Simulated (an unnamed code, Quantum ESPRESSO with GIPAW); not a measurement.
# Zn(OH)2 (Wulfingite (deuterated)): from the crystal structure to its NMR spectrum, part 2 of 2

The task is to compute NMR shifts of Zn(OH)2 (Wulfingite (deuterated)) site by site and to simulate its spectra.

Quantum ESPRESSO with GIPAW; PBEsol.

So far. Step 3 (GIPAW: job nmr): In this run the largest span is that of Zn (site symmetry 1), with principal values 1456, 1460 and 1523 ppm. On O(1) the most shielded direction lies 6° off its short bond to H. On O(2) the most shielded direction lies 7° off its short bond to H.

### Step 4. Electric field gradients

Level of this step: DFT, PBEsol, plane-wave PAW, default files, scalar-relativistic, field gradients (unnamed code).

2H, 17O and 67Zn have a quadrupole moment, which couples to the field gradient and broadens the lines. The gradient is a property of the ground-state density and needs no response; it is taken from a second code that counts the whole PAW charge. C_Q = eQV_zz/h, with Q = 0.00285783 barn for 2H, -0.02558 barn for 17O, 0.122 barn for 67Zn.

This step: DFT, PBEsol, plane-wave PAW, default files (PAW set soft_2), scalar-relativistic, field gradients (unnamed code), on the same atoms.

The input, input.yaml:

```yaml
crystal:
  lattice:
    - [4.90855, 0.0, 0.0]
    - [0.0, 5.14641, 0.0]
    - [0.0, 0.0, 8.488]
  atoms:
    - { symbol: Zn, position: [0.927188767, 0.1457745642, 0.8763115458] }
    - { symbol: Zn, position: [0.572811233, 0.8542254358, 0.3763115458] }
    - { symbol: Zn, position: [0.427188767, 0.3542254358, 0.1236884542] }
    - { symbol: Zn, position: [0.072811233, 0.6457745642, 0.6236884542] }
    - { symbol: O, position: [0.8210469951, 0.8172168346, 0.7745299305] }
    - { symbol: O, position: [0.6789530049, 0.1827831654, 0.2745299305] }
    - { symbol: O, position: [0.3210469951, 0.6827831654, 0.2254700695] }
    - { symbol: O, position: [0.1789530049, 0.3172168346, 0.7254700695] }
    - { symbol: O, position: [0.883008786, 0.6171621288, 0.4188702817] }
    - { symbol: O, position: [0.616991214, 0.3828378712, 0.9188702817] }
    - { symbol: O, position: [0.383008786, 0.8828378712, 0.5811297183] }
    - { symbol: O, position: [0.116991214, 0.1171621288, 0.0811297183] }
    - { symbol: H, position: [0.7507842567, 0.3235836647, 0.3456444525] }
    - { symbol: H, position: [0.7492157433, 0.6764163353, 0.8456444525] }
    - { symbol: H, position: [0.2507842567, 0.1764163353, 0.6543555475] }
    - { symbol: H, position: [0.2492157433, 0.8235836647, 0.1543555475] }
    - { symbol: H, position: [0.5345806265, 0.858175672, 0.6601853702] }
    - { symbol: H, position: [0.9654193735, 0.141824328, 0.1601853702] }
    - { symbol: H, position: [0.0345806265, 0.641824328, 0.3398146298] }
    - { symbol: H, position: [0.4654193735, 0.358175672, 0.8398146298] }
kpoints:
  mp_grid: { grid: [5, 5, 3] }
scf:
  occupations: { method: fixed }
hamiltonian:
  xc: pbesol
  pseudopotentials: { kind: paw, frozen_core: stored }
output:
  forces: false
  stress: false
  efg:
    quadrupole_moments_barn: { Zn: 0.122, O: -0.02558, H: 0.00285783 }
```

On the command line:

```
> dft run input.yaml --threads 4 --pin off --max-ram 16384MiB --backend cpu --events-out ev --progress --plain --runs-dir out
```

The program printed:

```text
[... set-up, SCF cycles and energies left out ...]
--- PAW observables at the nuclei: V_zz in 10²¹ V/m², potentials from the cell's mean, atoms counted from 1 ---
  atom   1  Zn V_zz =    -1.447263   η = 0.3352   by run symmetry: allowed   C_q = -4.2693 MHz
  atom   2  Zn V_zz =    -1.447263   η = 0.3352   by run symmetry: allowed   C_q = -4.2693 MHz
  atom   3  Zn V_zz =    -1.447263   η = 0.3352   by run symmetry: allowed   C_q = -4.2693 MHz
  atom   4  Zn V_zz =    -1.447263   η = 0.3352   by run symmetry: allowed   C_q = -4.2693 MHz
  atom   5  O  V_zz =    +7.926460   η = 0.9303   by run symmetry: allowed   C_q = -4.9027 MHz
  atom   6  O  V_zz =    +7.926460   η = 0.9303   by run symmetry: allowed   C_q = -4.9027 MHz
  atom   7  O  V_zz =    +7.926460   η = 0.9303   by run symmetry: allowed   C_q = -4.9027 MHz
  atom   8  O  V_zz =    +7.926460   η = 0.9303   by run symmetry: allowed   C_q = -4.9027 MHz
  atom   9  O  V_zz =    +7.233336   η = 0.9597   by run symmetry: allowed   C_q = -4.4740 MHz
  atom  10  O  V_zz =    +7.233336   η = 0.9597   by run symmetry: allowed   C_q = -4.4740 MHz
  atom  11  O  V_zz =    +7.233336   η = 0.9597   by run symmetry: allowed   C_q = -4.4740 MHz
  atom  12  O  V_zz =    +7.233336   η = 0.9597   by run symmetry: allowed   C_q = -4.4740 MHz
  atom  13  H  V_zz =    +2.834085   η = 0.0441   by run symmetry: allowed   C_q = +0.1958 MHz
  atom  14  H  V_zz =    +2.834085   η = 0.0441   by run symmetry: allowed   C_q = +0.1958 MHz
  atom  15  H  V_zz =    +2.834085   η = 0.0441   by run symmetry: allowed   C_q = +0.1958 MHz
  atom  16  H  V_zz =    +2.834085   η = 0.0441   by run symmetry: allowed   C_q = +0.1958 MHz
  atom  17  H  V_zz =    +2.729639   η = 0.0514   by run symmetry: allowed   C_q = +0.1886 MHz
  atom  18  H  V_zz =    +2.729639   η = 0.0514   by run symmetry: allowed   C_q = +0.1886 MHz
  atom  19  H  V_zz =    +2.729639   η = 0.0514   by run symmetry: allowed   C_q = +0.1886 MHz
  atom  20  H  V_zz =    +2.729639   η = 0.0514   by run symmetry: allowed   C_q = +0.1886 MHz
[the lines on potentials at the nuclei are left out]
```

Wall time 8.6 s (4 threads of Arm Neoverse V1, shared host); peak memory 0.68 GiB.

Among nuclei of half-integer spin the second-order effect is largest for 67Zn on Zn (spin 5/2, C_Q -4.27 MHz): at 9.4 T it moves the centre of gravity of the MAS line by -180 ppm from δ_iso, and by a quarter of that at twice the field, by δ_Q = −(3/40)(C_Q/ν0)²(1 + η²/3)[I(I+1) − 3/4]/[I²(2I−1)²] × 10⁶ ppm with ν0 = 25.1 MHz.

### Step 5. Sites, surroundings and shifts

A shielding is counted from the bare nucleus and a shift from a reference compound, with the opposite sign. A fitted line does better than one reference, as its slope takes up part of the functional's error. For ¹H and ⁷Li, with little paramagnetic shielding, slope and scatter come mostly from geometry, vibration and the shape term.

Reference lines, from the same functional and files: 1H: δ = (29.71 − σ) / 1.204, zero at TMS, fitted to 11 measured values, from Ca(BH4)2, Ca(OH)2, CsH2PO4, LiBH4, LiH, MgH2, NaH, NaOH and NH4H2PO4, with a scatter of 0.61 ppm r.m.s., with σ taken with the shape term of a sphere (7.8 ppm here). Kinds of site that fitted badly were split off after the misses were seen, so the scatter is that of the points kept.

Covalently bonded atoms count as neighbours within 1.18 times the sum of their radii. Otherwise a cation's neighbours lie within 1.2 times its shortest bond (1.3 for large cations, each anion's radius taken off where they differ), and an anion's are the cations that count it.

```
site  atom no.  atoms in cell                       surroundings     bonds (Å)  δ_iso (ppm)  C_Q (MHz)   η_Q
  Zn         1              4                               ZnO4  1.97 to 1.99            -      -4.27  0.34
O(1)         5              4       hydroxyl, 120°; 3 neighbours  1.01 to 1.99            -      -4.90  0.93
O(2)         9              4       hydroxyl, 118°; 3 neighbours  1.01 to 1.98            -      -4.47  0.96
H(1)        13              4  bound to O, H bond to O at 1.76 Å         1.007         6.01      0.196  0.04
H(2)        17              4  bound to O, H bond to O at 1.72 Å         1.010         6.18      0.189  0.05
```

The 2 O sites spread over 3.1 ppm in shielding, from O(2) (least shielded) to O(1). The 2 H sites spread over 0.21 ppm in shielding, from H(2) (least shielded) to H(1).

Simulated spectrum, 1H MAS at 25 kHz, 7.05 T (300.2 MHz), lines broadened by 0.5 ppm; rigid lattice, with dipolar and J couplings left out: a single narrow line at 6.09 ppm.

At this broadening the 2 sites give 1 resolved isotropic line.

Simulated spectrum: 17O static powder, 20 T (115.5 MHz), central transition to second order, lines broadened by 2.9 ppm; the axis counts ppm from the isotropic position of O(1), as −Δσ; rigid lattice, with dipolar and J couplings and satellite transitions left out.

offset (ppm), intensity and a bar:
```
     76.4       0.00 
     70.7       0.00 
     65.1       0.00 
     59.5       0.05 #
     54.4       0.25 ########
     48.8       0.29 #########
     43.2       0.31 #########
     38.0       0.33 ##########
     32.4       0.36 ###########
     26.8       0.41 ############
     21.6       0.50 ###############
     16.0       0.63 ###################
     10.4       0.79 ########################
      9.1       0.80 ########################
      4.8       0.73 ######################
     -0.4       0.62 ###################
     -6.0       0.59 ##################
    -11.6       0.61 ##################
    -16.8       0.76 #######################
    -19.8       1.00 ##############################
    -22.4       0.90 ###########################
    -28.0       0.67 ####################
    -33.1       0.59 ##################
    -38.7       0.53 ################
    -44.4       0.49 ###############
    -50.0       0.46 ##############
    -55.1       0.43 #############
    -60.7       0.40 ############
    -66.3       0.29 #########
    -71.5       0.27 ########
    -77.1       0.15 ####
    -82.7       0.08 ###
    -87.9       0.02 #
    -93.5       0.00 
    -99.1       0.00 
   -104.3       0.00
```

Most prominent maxima (ppm: height): 9.1: 0.80, -19.8: 1.00.

Simulated spectrum: 67Zn fast MAS, 14.1 T (37.6 MHz), central transition to second order, lines broadened by 3 ppm; the axis counts ppm from the isotropic position of Zn, as −Δσ; rigid lattice, with dipolar and J couplings and satellite transitions left out.

offset (ppm), intensity and a bar:
```
      7.2       0.00 
      0.3       0.00 
     -6.7       0.01 
    -13.6       0.35 ##########
    -20.0       0.44 #############
    -26.9       0.49 ###############
    -33.8       0.55 ################
    -40.2       0.63 ###################
    -47.1       0.88 ##########################
    -49.3       0.99 ##############################
    -54.1       0.74 ######################
    -60.4       0.62 ###################
    -67.4       0.56 #################
    -74.3       0.54 ################
    -81.2       0.53 ################
    -87.6       0.53 ################
    -94.5       0.56 #################
   -101.5       0.62 ###################
   -107.8       0.81 ########################
   -110.5       1.00 ##############################
   -114.8       0.61 ##################
   -121.7       0.44 #############
   -128.1       0.37 ###########
   -135.0       0.33 ##########
   -141.9       0.26 ########
   -148.8       0.09 ###
   -155.2       0.08 ##
   -162.2       0.08 ##
   -169.1       0.08 ##
   -175.5       0.07 ##
   -182.4       0.07 ##
   -189.3       0.07 ##
   -195.7       0.05 #
   -202.6       0.00 
   -209.6       0.00 
   -216.0       0.00
```

Most prominent maxima (ppm: height): -49.3: 0.99, -110.5: 1.00.

### Step 6. What came out

| Quantity | Value |
| --- | --- |
| 1H shift | 6.18, 6.01 ppm |
| 2H size of C_Q | 0.189, 0.196 MHz |
| 17O shielding without shape term | 256.3, 259.4 ppm |
| 17O size of C_Q | 4.47, 4.90 MHz |
| 67Zn shielding without shape term | 1480 ppm |
| 67Zn size of C_Q | 4.27 MHz |

1H has 2 sites, in the ratio 1:1: H(2) (bound to O, H bond to O at 1.72 Å) at a shift of 6.18 and H(1) (bound to O, H bond to O at 1.76 Å) at a shift of 6.01 ppm. The closest two lie 0.17 ppm apart, less than the scatter of the reference line; errors within one crystal cancel in part, but their order is not certain. No sound run at another cutoff or mesh is at hand, so convergence rests on the f-sum rule and on experience with these files. Hydrogen's values are less sure: spans of ¹H carry errors of some ppm on PAW files, the bulk susceptibility matters on its narrow scale, and it is treated as a fixed classical nucleus at 0 K. In PBE checks against another PAW code, field gradients made this way came out (cores as stored) 4 to 9 % larger on O (three silicas and corundum) and 6 % smaller on Al (corundum alone). This build of gipaw.x prints that it is not audited and that its numbers are no references by themselves. It also reports spline_ps as false although the input sets it; why was not traced. The field gradients use PAW files made for PBE.

[Banner, clock, file and message-heading lines were taken out of the pw.x and gipaw.x logs.]

[Logs are printed without paths, hosts, clocks, repeated set-up lines and the standing remarks that a program may print on its own settings, such as how far it seeks lower states.]

[Hosts, paths, dates, database ids (printed as entryN), source tags and the programs' standing remarks are cut or masked in the printed files.]

[Where no reference line passes its bar on scatter, no shift is given, so a measured shift of this compound may stand uncompared.]

[This study's Quantum ESPRESSO runs used a patched development version (8.0dev).]
